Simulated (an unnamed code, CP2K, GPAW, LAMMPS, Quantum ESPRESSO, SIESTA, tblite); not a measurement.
# GPAW on amorphous 64SiO2-25Y2O3-11Al2O3 (mol %) (164 atoms): settings against a plane-wave reference

How near does GPAW come to plane waves for amorphous 64SiO2-25Y2O3-11Al2O3 (mol %) (164 atoms)?

Program: GPAW 26.7.0. Level of theory: the method is named at each step. Results are calculated unless marked as measured.

## 1. The starting structure

The cell holds 164 atoms: 28 Si, 22 Y, 10 Al and 104 O. Cell: a = 13.195 Å, b = 13.195 Å, c = 13.195 Å, α = 90.0°, β = 90.0°, γ = 90.0°. 164 atoms (28 Si, 22 Er, 10 Al, 104 O) placed at random at 4.5 g/cm³, melted at 5000 K for 10 ps at fixed volume with the Morse and Coulomb pair potential with partial charges (Pedone, Malavasi, Menziani, Cormack and Segre, J. Phys. Chem. B 110, 11780 (2006)). Quenched from 5000 K to 300 K at 100 K/ps and fixed volume, held 10 ps at zero pressure, then minimised at fixed cell. Then Er was replaced by Y and the cell scaled by 1.01 (the potential has no terms for the new elements, so the cell is a start for a DFT relaxation).

The yardstick, on the same geometry:

| Property | Result |
| --- | --- |
| method | Kohn-Sham DFT, PBE, PAW, plane waves (unnamed code); cutoff 420 eV, Γ point, fermi-dirac smearing of 0.05 eV; PAW set soft_2 |
| r.m.s. force component | 0.7675 eV/Å |
| longest force | 2.59 eV/Å |
| pressure | 1.072 GPa |
| gap (highest filled to lowest empty level) | 2.983 eV |
| SCF cycles | 10 |
| time | 44 s on 8 threads of Arm Neoverse V2, shared host |
| CPU time | 5.5 min |

## 2. PBE, LCAO dzp, h 0.18 Å

Method: Kohn-Sham DFT, PBE, PAW, atomic orbitals (dzp).

run.py

```python
import numpy as np
from ase.io import read
from gpaw import GPAW, FermiDirac
from ase.parallel import parprint as print

atoms = read("structure.xyz")
atoms.calc = GPAW(
    mode="lcao",
    basis="dzp",
    h=0.18,
    xc="PBE",
    kpts={"size": (1, 1, 1), "gamma": True},
    occupations=FermiDirac(0.05),
    maxiter=200,
    symmetry={"point_group": False},
    txt="gpaw.txt",
)
energy = atoms.get_potential_energy(force_consistent=True)
forces = atoms.get_forces()
print(f"energy {energy:.6f} eV")
print("forces (eV/A)")
for i, (a, f) in enumerate(zip(atoms, forces)):
    print(f"{i:4d} {a.symbol:2s} {f[0]:10.5f} {f[1]:10.5f} {f[2]:10.5f}")
print(f"Fermi level {atoms.calc.get_fermi_level():.4f} eV")
for k in range(len(atoms.calc.get_ibz_k_points())):
    for s in range(atoms.calc.get_number_of_spins()):
        e = atoms.calc.get_eigenvalues(kpt=k, spin=s)
        n = np.searchsorted(e, atoms.calc.get_fermi_level())
        print(f"k {k} spin {s} levels about the Fermi level:", np.round(e[max(n - 6, 0):n], 4).tolist(), "|", np.round(e[n:n + 6], 4).tolist())
```

structure.xyz

```xyz
164
Lattice="13.19483 0.00000 0.00000 0.00000 13.19483 0.00000 0.00000 0.00000 13.19483" Properties=species:S:1:pos:R:3 pbc="T T T"
Si 11.64101 10.80920 12.76296
Si 3.28974 0.13498 6.28259
Si 10.70233 4.95545 4.75014
Si 4.84277 7.82229 3.55574
Si 8.24149 3.27047 11.19054
Si 7.82440 4.41750 5.91551
Si 8.33913 0.61026 12.52493
Si 2.57603 2.84678 1.45671
Si 1.06878 7.76476 1.21551
Si 12.56808 2.76762 5.79900
Si 6.10802 11.83695 12.36303
Si 12.01996 10.97084 5.70888
Si 2.59727 4.38768 10.87201
Si 10.17216 11.20017 10.07716
Si 3.44372 5.84056 1.51820
Si 9.10971 0.52040 8.83763
Si 4.17273 10.51100 7.10304
Si 12.07010 4.65091 9.12884
Si 9.01603 4.86216 8.74949
Si 10.31057 8.34362 8.94148
Si 9.95682 9.64318 2.03715
Si 6.65666 7.11149 9.61494
Si 8.67032 12.30998 3.11121
Si 2.06499 8.10453 7.08628
Si 7.32339 2.77461 1.57071
Si 11.48650 0.70302 12.88172
Si 6.92451 11.25347 5.71890
Si 7.50496 7.70090 1.66519
Y 12.97105 3.29818 12.62772
Y 12.61399 8.07022 4.35891
Y 11.72585 6.49186 12.08237
Y 5.61005 13.18150 8.84542
Y 13.01881 5.13121 2.11170
Y 9.55411 5.07025 1.12143
Y 3.87295 0.81452 11.83048
Y 0.21521 0.04988 4.63007
Y 1.59737 2.00205 8.08645
Y 5.86299 5.29746 12.50144
Y 2.02026 10.39027 3.41878
Y 4.81968 5.72590 6.89338
Y 8.71162 8.40524 12.02722
Y 0.25347 9.36556 9.99944
Y 2.04190 10.60706 12.71559
Y 1.74911 5.15628 5.59091
Y 7.75341 1.12974 6.08282
Y 3.52249 7.59521 11.51843
Y 10.65826 2.18863 2.88558
Y 6.83096 8.10981 6.36439
Y 5.25972 10.65707 2.27492
Y 4.93144 2.85800 4.21720
Al 13.08505 12.10824 8.65264
Al 12.04371 1.59499 9.68237
Al 10.61207 0.54138 5.98979
Al 3.42050 0.38476 3.35874
Al 1.06693 6.63410 9.52139
Al 2.90405 11.13802 9.90008
[... 104 atom lines left out ...]
O 6.27704 1.95415 2.58685
O 1.59552 4.39018 12.10190
O 9.90826 0.52318 12.69738
O 8.13593 1.64988 11.30348
```

Started as:

```sh
> OMP_NUM_THREADS=1 mpirun -np 4 gpaw python run.py > output.txt
```

Log:

```text
energy -1221.374529 eV
forces (eV/A)
   0 Si   -0.86610    0.81646   -1.41547
   1 Si   -0.52704   -0.86566    0.38589
   2 Si   -0.34449   -0.97772   -0.28745
   3 Si    0.66572   -0.26068   -1.87451
   4 Si   -0.13067   -0.02952    1.19472
   5 Si    0.65057    0.03341    1.10203
   6 Si   -0.87676    1.58231    0.72571
   7 Si    0.07695    0.23587   -0.22526
   8 Si    1.28215   -0.22393    0.11970
   9 Si   -0.98897   -0.86832   -1.99783
  10 Si   -0.17390    1.75162    1.13460
  11 Si   -0.14616    1.59190    0.39014
  12 Si   -0.90065   -0.39699   -0.18358
  13 Si    2.43840    0.03600   -0.11282
  14 Si   -0.84940    0.82984    0.47685
  15 Si    1.62776   -0.66536   -0.92212
  16 Si   -0.35246    1.49039    0.12099
  17 Si   -0.52987    0.52674    1.37633
  18 Si   -0.74055    0.90858    0.54691
  19 Si    0.61775    0.97243    1.11829
  20 Si   -1.59405    0.49511   -0.17689
  21 Si    2.02179   -0.96477    0.09773
  22 Si   -0.86866    0.59146   -0.61510
  23 Si    0.08322   -0.15062   -0.37997
[...]
156 O    -0.31287   -2.35657    1.17673
 157 O     2.83787    0.32333   -0.40907
 158 O     1.08053   -1.03736    1.89736
 159 O    -0.05356   -0.23564   -1.23569
 160 O    -0.80256   -0.25478    0.96917
 161 O    -1.63368   -0.11749    2.05848
 162 O     0.17100   -0.71261    0.13140
 163 O    -0.44969   -0.87243   -1.95727
Fermi level 5.2889 eV
k 0 spin 0 levels about the Fermi level: [3.5744, 3.6557, 3.6698, 3.7666, 3.9196, 3.9821] | [6.8641, 7.091, 7.2862, 7.3761, 7.4991, 7.5621]
```

gpaw.txt:

```text
Input parameters:
  mode=LCAO(),
  basis={'default': 'dzp'},
  h=0.18,
  kpts=MonkhorstPack(size=(1, 1, 1), gamma=True),
  maxiter=200,
  occupations=Occupations(name='fermi-dirac', width=0.05, fixmagmom=False),
  symmetry=Symmetry(point_group=False),
  xc=XC(name='PBE')
Unit cell  # Å
| periodic |         x |         y |         z |   lengths |    angles |
|----------|-----------|-----------|-----------|-----------|-----------|
|      yes | 13.194830 |  0.000000 |  0.000000 | 13.194830 | 90.000000 |
|      yes |  0.000000 | 13.194830 |  0.000000 | 13.194830 | 90.000000 |
|      yes |  0.000000 |  0.000000 | 13.194830 | 13.194830 | 90.000000 |
Number of symmetries: 1
Symmetry operations  # r_c * U_cc + t_c -> r_c
|   | kind |            matrix            |
|---|------|------------------------------|
| 0 |  E   |  1, 0, 0,  0, 1, 0,  0, 0, 1 |
BZ-sampling:
  Number of BZ points: 1
  Number of IBZ points: 1
  Monkhorst-Pack size: [1, 1, 1]
  Monkhorst-Pack shift: [0, 0, 0]
[... lines left out ...]
eigensolver:
density mixing:
  MSR1-Mixer
occupation numbers:
  Fermi-Dirac:
    width: 0.0500  # eV
FastPoissonSolver using
    Stencil: 6*3+1=19 point O(h^6) finite-difference Laplacian
xc functional:
  name: PBE with 2 nearest neighbor stencil
interpolation: tri-quintic # 5. degree polynomial
convergence criteria:
- Maximum [total energy] change in last 3 cyles: 0.0005 eV / valence electron
- Maximum integral of absolute [dens]ity change: 0.0001 electrons / valence electron
- Maximum integral of absolute [eigenst]ate change: 4e-08 eV^2 / valence electron
maximum number of iterations: 200
SCF iterations
|iter     |      energy | eigst |  dens |
|---------|-------------|-------|-------|
|iter:   1|-1336.457208 |      c|       |
|iter:   2|-1305.068566 |      c| -0.81 |
|iter:   3|-1220.533382 |      c| -0.86 |
|iter:   4|-1221.014452 |      c| -1.45 |
|iter:   5|-1221.560104 |      c| -1.71 |
|iter:   6|-1221.381920 |      c| -2.15 |
|iter:   7|-1221.375439c|      c| -2.93 |
|iter:   8|-1221.374660c|      c| -3.27 |
|iter:   9|-1221.374539c|      c| -3.64 |
|iter:  10|-1221.374529c|      c| -4.13c|
Converged in 10 steps
Energy contributions relative to reference atoms: (reference = -2525110.957491)
Energy contributions:
  Kinetic:        1469.164332
  Coulomb:       -1375.450577
  Zero:             20.442689
  External:          0.000000
  Xc:            -1335.530973
  Entropy:          -0.000000
  Spinorbit:         0.000000
  ----------------------------
  Free energy:   -1221.374529
  Extrapolated:  -1221.374529
dipole moment: (-22.152465, -118.401735, -62.497683)  # |e|*Ang
Fermi level: 5.289
Eigenvalues  # (at kpt = [0.000, 0.000, 0.000])
| band index |      eig [eV] | occ [0-2] |
|------------|---------------|-----------|
|          0 |       -38.744 |     2.000 |
|        ... |               |           |
|        496 |         3.401 |     2.000 |
|        497 |         3.480 |     2.000 |
[...]
|        511 |         7.656 |     0.000 |
|        ... |               |           |
|        608 |        10.533 |     0.000 |
Gap: 2.882 eV
Transition (v -> c):
  (s=0, k=0, n=503, [0.00, 0.00, 0.00]) -> (s=0, k=0, n=504, [0.00, 0.00, 0.00])
No difference between direct/indirect transitions
```

Banners, paths, timers and routine set-up lines are dropped from the logs unmarked, and long logs keep their key lines alone; longer cuts are marked.

Compared with the plane-wave run:

- r.m.s. force component: 1.046 eV/Å
- r.m.s. difference of force components: 349.3 meV/Å
- longest difference of force vectors: 1068 meV/Å
- force difference over r.m.s. force: 45.51 %
- slope of forces against the reference's: 1.326
- correlation of force components: 0.9724
- gap (highest filled to lowest empty level): 2.882 eV
- gap difference: -0.1006 eV

This run lies far from the reference in forces at the same functional.

Length of the force difference by element (eV/Å):

```csv
element,atoms,mean,most
Al,10,0.23,0.47
O,104,0.70,1.1
Si,28,0.21,0.36
Y,22,0.18,0.31
```

Levels nearest the highest filled one (eV from it): -0.41, -0.33, -0.31, -0.22, -0.06, 0.00, 2.88, 3.11, 3.30, 3.39, 3.52, 3.58.

The surroundings of O87, which has 4 bonded neighbours where the commonest count for O is 3, nearest first, numbered as they follow in the input and with coordinates relative to it.

```csv
atom,x,y,z,distance (Å),bonds,Fx,Fy,Fz (eV/Å)
O87,0.00,0.00,0.00,0.00,4,-0.18,-1.09,0.88
Al56,0.07,1.54,-0.91,1.79,4,-0.21,0.26,-0.19
Y46,0.69,-2.01,0.71,2.24,5,-0.45,-0.31,-0.23
Y43,-0.79,1.01,1.91,2.30,5,0.08,0.41,1.26
O78,-0.15,2.64,0.49,2.69,3,0.23,0.64,0.35
Y42,-2.58,-0.23,-0.81,2.71,7,-2.41,-0.33,-0.61
O101,-1.55,1.56,-1.65,2.75,3,0.29,-0.39,-0.07
O107,-0.83,-1.17,2.50,2.88,3,1.70,1.08,-2.17
O64,-1.31,-1.54,-2.20,2.99,3,-0.06,0.74,1.30
O112,1.25,1.61,-2.21,3.01,3,0.96,0.68,0.91
```

Atoms are counted from 1 here, from 0 in the log.

Forces lie 46 % from the reference's.

The difference per atom is largest on O (0.70 eV/Å on average, against 0.23 on Al).

## 3. Outcome

```json
{
  "force difference from the reference": "GPAW PBE, LCAO dzp, h 0.18 Å, 46 %"
}
```

**Reading.** The PBE run in local orbitals differs by 46 % (GPAW PBE, LCAO dzp, h 0.18 Å); basis, grid and potentials can all enter, and differences of this size make the forces unusable. GPAW PBE, LCAO dzp, h 0.18 Å stiffens the forces by a factor of 1.33 while following their directions (correlation 0.972); the difference isn't even, but is largest on one element. At the same functional, the gap of GPAW PBE, LCAO dzp, h 0.18 Å lies 0.10 eV below the reference's 2.98 eV. The quench rate of 100 K/ps is many orders above laboratory rates, so the cell is likely richer in defects and strain than a real sample. The network of bonds at the start is that of the classical potential that made the cell, and needn't be the one that DFT or experiment would give. The electronic-structure runs sample only Γ, in a cell whose shortest periodic width is 13 Å.

[Also dropped from logs without a mark: logging warnings of Python, and SIESTA's first energy breakdown and zero terms.]

[Logs are printed without paths, hosts, clocks, repeated set-up lines and the standing remarks that a program may print on its own settings, such as how far it seeks lower states.]

[Hosts, paths, dates, database ids (printed as entryN), source tags and the programs' standing remarks are cut or masked in the printed files.]

[This study's Quantum ESPRESSO runs used version 7.5.]
